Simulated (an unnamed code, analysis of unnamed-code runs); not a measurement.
# SrClF (P4/nmm): V_Cl, q = +1, part 2 of 2

One charge state (+1) of a vacancy in SrClF (P4/nmm), run in a cell of 24 host atoms with 1 Cl taken out.

unnamed code; plane-wave PAW DFT, LDA; relaxation and single points of a defect supercell at fixed charge in a uniform background.

So far: The starting structure; Relaxation, LDA.

**3. Single point**

Level of this step: plane-wave PAW DFT, LDA; single point of a charged defect supercell on the structure relaxed with LDA (unnamed code).

The relaxed structure is kept and the sampling changed to a 2×2×2 shifted mesh. This run also reports how far each state near the gap is spread.

The sampling is now a 2×2×2 shifted mesh.

The input, qp1.point/input.yaml:

```yaml
crystal:
  checkpoint: "../qp1.relax_smeared.run"
  host: checkpoint
total_charge: 1
basis:
  ecutwfc: 420
  xc_grid: 2
hamiltonian:
  xc: lda
kpoints:
  mp_grid: { grid: [2, 2, 2], shift: [0.5, 0.5, 0.5] }
scf:
  occupations: { method: fermi_dirac, width: 0.01 }
  max_iter: 100
output:
  forces: true
  eigenvalues: true
  charged_corrections:
    epsilon: [3.08, 3.08, 3.02]
    static_epsilon: [7.75, 7.75, 7.61]
    defect_position: [0.321948, 0.571948, 0.25]
  eigenstates: { localisation: true }
  populations: true
  band_densities: [{ bands: [v1, v1] }, { bands: [c1, c1] }]
  write_density: true
  write_potential: true
  volumetric_format: npy
checkpoint:
  write: "../qp1.point.run"
  compress: false
  write_wavefunctions: false
  write_every: 100000
```

Run with:

```sh
$ dft run input.yaml --threads 4 --pin off --max-ram 7536MiB --backend cpu --events-out ev --progress --plain --runs-dir out
```

Numbers of over 12 decimals in the logs are rounded to 6 here.

What it wrote:

```text
[...]
crystal.checkpoint: the structure is that of <dir>, a `relax` run, at its step 5: its result, under lda at a charge of 1 e; 23 atoms read, 0 with a starting moment; no density is read with it (checkpoint.read); crystal.structure_sha256 for this input is
[...]
Crystal: 23 atoms, lattice volume = 439.038 Å³
Basis set: ecut = 420 eV, 8603 PW (Γ), exchange–correlation on 120×120×120 points (8 copies of the dense FFT grid, shifted against one another)
Bands: 115, of which v1, the nominal top of the filled ones, is band 92 counted from 1 (91 counted from 0)
Symmetry: 1 space group operations
[...]
k-points: 4 of 8 (time reversal used)
[...]
SCF iter   1: F=—  HF=-41276.130545 eV  |F-HF|=—  |Δ(HF+E_count)|=         —  Δρ=7.48e-3  dr2=5.84e-1  ethr=1.77e-3  ⟨swp⟩=10.2  Hψ=2689  notcnv=0  defer=23
[...]
SCF iter  10: F=-41275.936843 eV  HF=-41275.936843 eV  |F-HF|=7.28e-11  |Δ(HF+E_count)|=   1.22e-8  Δρ=1.39e-6  dr2=7.29e-9  ethr=5.43e-11  ⟨swp⟩=20.2  Hψ=4153  notcnv=0
SCF 1 converged in 10 iterations: F = -41275.936843 eV  dr2 = 7.29e-9
[...]
SCF converged after 10 iterations
Free energy (F): -41275.936843 eV
[...]
Internal energy: -41275.936843 eV  (E = F + TS)
E sigma→0 (E₀):  -41275.936843 eV
Fermi energy:    7.173198 eV
[...]
--- Forces (eV/Å), atoms counted from 1 ---
  atom   1  Sr     0.02664419     0.02781390     0.02156406
  atom   2  Sr    -0.02731057     0.02574550     0.02322896
  atom   3  Sr     0.02664003    -0.02822555     0.02300187
  atom   4  Sr    -0.02755148    -0.02678681     0.02428081
  atom   5  Sr    -0.00077001     0.00016951    -0.02779826
  [... 6 atoms left out ...]
  atom  12  Cl    -0.01551981     0.01591236    -0.00091651
  [... 4 atoms left out ...]
  atom  17  F     -0.00112150    -0.01931255    -0.00798031
  [... 1 atom left out ...]
  atom  19  F     -0.00148965     0.02096246    -0.00519523
  [... 2 atoms left out ...]
  atom  22  F      0.02178276    -0.00003216    -0.00475752
  atom  23  F     -0.01995232    -0.00100621    -0.00447957
  max |Σ_I F_I| component: 7.80e-6 eV/Å
[...]
F Makov-Payne    = n/a  (the rows are of the electrons' constant alone; dft place-levels tells what screens the charge)
[...]
--- Band table (eV) ---
[...]
[... further k-points left out ...]
--- Löwdin populations: 23 sites ---
  site symbol       q [e]
     0     Sr      8.3071
     1     Sr      8.3071
     2     Sr      8.3071
     3     Sr      8.3071
     4     Sr      8.3128
  [... 6 atoms left out ...]
    11     Cl      7.6729
  [... 4 atoms left out ...]
    16      F      7.7611
  [... 1 atom left out ...]
    18      F      7.7611
  [... 2 atoms left out ...]
    21      F      7.7611
    22      F      7.7611
  spilling = 0.009224 (of n_electrons = 184.000000)
--- Band densities, each state counted as filled ---
  window                                       electrons  max residual (eV)  cut levels
  bands: [v1, v1]                               2.000000             2.5e-9           1
  bands: [c1, c1]                               2.000000             1.7e-4           0
```

The job ended after 6.6 s (4 threads of AMD EPYC 9R14 (Zen 4), shared host; peak memory 1.2 GiB).

Under LDA at a 2×2×2 shifted mesh the largest force component on this structure is 0.04 eV/Å.

From eigenstates.tsv, first k-point; energies on the run's zero. The participation number counts the atoms that a state is spread over, of 23; bands count from 0.

```tsv
spin	band	energy (eV)	occupation	participation	largest share on	share
both	86	4.445	2.00	7.6	Cl9	0.20
both	87	4.507	2.00	8.9	Cl10	0.15
both	88	4.621	2.00	5.8	Cl11	0.26
both	89	4.629	2.00	6.7	Cl9	0.29
both	90	4.630	2.00	6.7	Cl11	0.29
both	91	4.663	2.00	6.4	Cl9	0.23
both	92	9.919	0.00	13.8	Sr5	0.12
both	93	11.634	0.00	11.6	Cl11	0.13
both	94	11.636	0.00	11.7	Cl9	0.13
both	95	12.089	0.00	11.0	Sr5	0.24
both	96	12.429	0.00	18.2	Sr7	0.10
```

Under LDA at the first k-point of a 2×2×2 shifted mesh, the highest filled state is spread over 6 of 23 atoms, and the lowest empty one, 5.26 eV above it, is spread over 14 of 23 atoms.

Löwdin populations of the atoms near the centre, and their excess over far atoms of the same element, which can also hold differences between inequivalent host sites (the log counts sites from 0):

```tsv
atom	distance from the centre (Å)	electrons	excess
F19	3.04	7.761	0.001
F23	3.05	7.761	0.001
F22	3.05	7.761	0.001
F17	3.06	7.761	0.001
Sr5	3.07	8.313	-0.009
Sr3	3.09	8.307	-0.015
Sr4	3.09	8.307	-0.015
Sr1	3.10	8.307	-0.015
```

Smooth density of the highest filled band in the ab plane at fractional z = 0.250, through the centre, with atoms of Sr and Cl within 0.45 Å of it.

Ten steps, logarithmic in the rise over the least value, from '_' (0.00 × 1e-2 Å⁻³) to '@' (3.39 × 1e-2 Å⁻³), each cell a mean:
```
....____....____________________::==**######++==::
__..::....::________________......::--==++==--::..
__..----____________________..____..........__....
::..::::..______________________....______::--==--
++--......________________....__....____::==**##**
##==::________________________________..--**%%@@@@
##++::__________________________________::++%%@@@@
**==::__________________________________..--++****
**--..________________________________..--**%%@@%%
##==..________________________________..--++%%@@@@
**==::__________________________________::==**####
==::..____________________________________::--==++
..______________________________....________..::::
__....::..__________________......::..____________
..::::--::__________________..--::________________
::--..::::__..........::::....----::______________
__::----..__::====----==++==::......______________
____....__..--++####++####**==..____..::::::....__
__________..==**%%@@**@@@@%%++::__..--==++==--::..
..________..==**%%@@##%%@@%%++::..--++**####**==::
..________..::++##%%****%%##++....==**##%%@@%%**--
::__________..--==++====++++--__::++%%%%##@@%%##==
::____________..::::::..::::..__--**%%@@%%##%%##==
::______________________________::++%%@@@@%%##**==
```
Columns run along a (8.9 Å), rows up along b (8.9 Å). Atoms in or near the plane, at fractional coordinates: Sr at (0.14, 0.91), Sr at (0.65, 0.39), Sr at (0.09, 0.35), Sr at (0.60, 0.85), Cl at (0.82, 0.07), Cl at (0.42, 0.19), Cl at (0.94, 0.67).

Smooth density of the lowest empty band in the ab plane at fractional z = 0.250, through the centre, with atoms of Sr and Cl within 0.45 Å of it.

Values in Å⁻³, 13 rows by 16 columns, each cell a mean:
```
0.002 0.017 0.012 0.005 0.002 0.000 0.001 0.002 0.003 0.002 0.001 0.001 0.001 0.000 0.000 0.000
0.003 0.009 0.008 0.007 0.002 0.001 0.000 0.001 0.003 0.003 0.004 0.001 0.001 0.000 0.000 0.001
0.001 0.002 0.010 0.023 0.021 0.012 0.006 0.004 0.002 0.002 0.003 0.003 0.003 0.003 0.001 0.002
0.005 0.005 0.026 0.047 0.050 0.038 0.025 0.014 0.005 0.001 0.001 0.003 0.006 0.010 0.008 0.010
0.007 0.007 0.029 0.050 0.061 0.058 0.046 0.029 0.012 0.002 0.000 0.001 0.003 0.007 0.007 0.010
0.002 0.008 0.030 0.050 0.061 0.064 0.059 0.045 0.023 0.004 0.000 0.001 0.001 0.001 0.001 0.005
0.001 0.006 0.029 0.049 0.055 0.057 0.056 0.052 0.035 0.007 0.007 0.003 0.000 0.000 0.000 0.001
0.005 0.005 0.014 0.032 0.036 0.035 0.034 0.033 0.022 0.004 0.010 0.009 0.007 0.001 0.000 0.001
0.016 0.009 0.006 0.005 0.008 0.008 0.007 0.006 0.003 0.005 0.007 0.020 0.016 0.004 0.001 0.005
0.019 0.014 0.003 0.002 0.001 0.005 0.010 0.009 0.003 0.002 0.002 0.002 0.004 0.002 0.002 0.006
0.004 0.003 0.000 0.000 0.001 0.004 0.007 0.008 0.002 0.001 0.000 0.000 0.000 0.000 0.001 0.002
0.002 0.002 0.001 0.000 0.000 0.001 0.008 0.013 0.003 0.001 0.000 0.000 0.001 0.001 0.001 0.001
0.005 0.015 0.009 0.001 0.000 0.001 0.004 0.006 0.004 0.002 0.001 0.001 0.001 0.001 0.001 0.001
```
Columns run along a (8.9 Å), rows up along b (8.9 Å). Atoms in or near the plane, at fractional coordinates: Sr at (0.14, 0.91), Sr at (0.65, 0.39), Sr at (0.09, 0.35), Sr at (0.60, 0.85), Cl at (0.82, 0.07), Cl at (0.42, 0.19), Cl at (0.94, 0.67).

Valence density in the ab plane at fractional z = 0.250, through the centre, with atoms of Sr and Cl within 0.45 Å of it. It is the smooth field of the valence electrons, not physical close to the nuclei.

Ten even steps from '0' (0.0 e/Å³) to '9' (2.6 e/Å³), each cell a mean:
```
0379831000000121100122210
1597972000001477410000000
0488983000002798830000000
0158852000002796951000000
0013320000001489841000111
1000000000000135420002343
4100000000000001000013656
5200000000000000000014513
5200000000000000000002555
3100000000000000000001345
1000000000000000000000011
0000000000000012210000000
1111000000000036752000000
2565200000000159995100000
5999510000000159697200001
5968820000000027996100001
3899620012211002442000000
1355310125653100010000000
0011000146355200000000000
0000000136245200001222100
0000000024564200013565210
0000000001332100014635520
0000000000010000013624520
0123200000000000002466420
```
Columns run along a (8.9 Å), rows up along b (8.9 Å). Atoms in or near the plane, at fractional coordinates: Sr at (0.14, 0.91), Sr at (0.65, 0.39), Sr at (0.09, 0.35), Sr at (0.60, 0.85), Cl at (0.82, 0.07), Cl at (0.42, 0.19), Cl at (0.94, 0.67).

From the caveats of place-levels on the LDA run of this state at a 2×2×2 shifted mesh, each cut to its opening words:

- charge +1: its alignment with the host at atomic sites is doubtful: the cell is too small to show whether the defect's potential has decayed: take a larger one

**4. Summary of results**

```yaml
charge: +1
total_moment: none, the run has no spin polarisation
energy_gained_in_the_first_finished_relaxation_of_this_state_as_set_up: 0.73 eV, from the randomly displaced start
largest_displacement_from_the_ideal_sites: 0.12 Å
atoms_nearest_to_the_centre: F 3.04, F 3.05, F 3.05, F 3.06, Sr 3.07, Sr 3.09, Sr 3.09, Sr 3.10, Sr 3.11 Å
correction_by_place_levels_image_charge_and_alignment_lda: -0.17 eV
highest_filled_state_at_the_first_k_point: spread over 6 of 23 atoms
lowest_empty_state_at_the_first_k_point: 5.26 eV above it, spread over 14 of 23 atoms
```

What this shows: At charge +1 the cell relaxes by 0.73 eV from its start (a figure that depends in part on that start) in its first finished relaxation; after the last one (LDA) atoms stand up to 0.12 Å from the ideal sites; at the first k-point the highest filled state is spread over 6 of 23 atoms and the lowest empty one lies 5.26 eV above it. place-levels (LDA) holds charge +1 at 0 μB, and puts (+1/0) at 4.45 eV above the valence top, with a gap of 5.52 eV. The energy fell by 0.729 eV from the randomly displaced start; against the sites as typed, Cl13 ends farthest off, by 0.12 Å, once the mean shift is taken out. Against a neutral run at the same places, place-levels reads the difference in charge as narrow (0.73 Å where it is widest against the cell, wide from 1.20 Å); the carrier so read can be that of either run. Keep in mind: the images are only 8.0 Å apart; LDA makes the gap too small and tends to spread out bound carriers.

[Logs are printed without paths, hosts, clocks, repeated set-up lines and the standing remarks that a program may print on its own settings, such as how far it seeks lower states.]

[Hosts, paths, dates, database ids (printed as entryN), source tags and the programs' standing remarks are cut or masked in the printed files.]

[A defect's name tells the site on which it was built; relaxed atoms can leave that site.]

[For some hosts the program warned that the k-mesh of the response run may be too coarse for force constants and the static dielectric constant; such warnings are not shown here.]
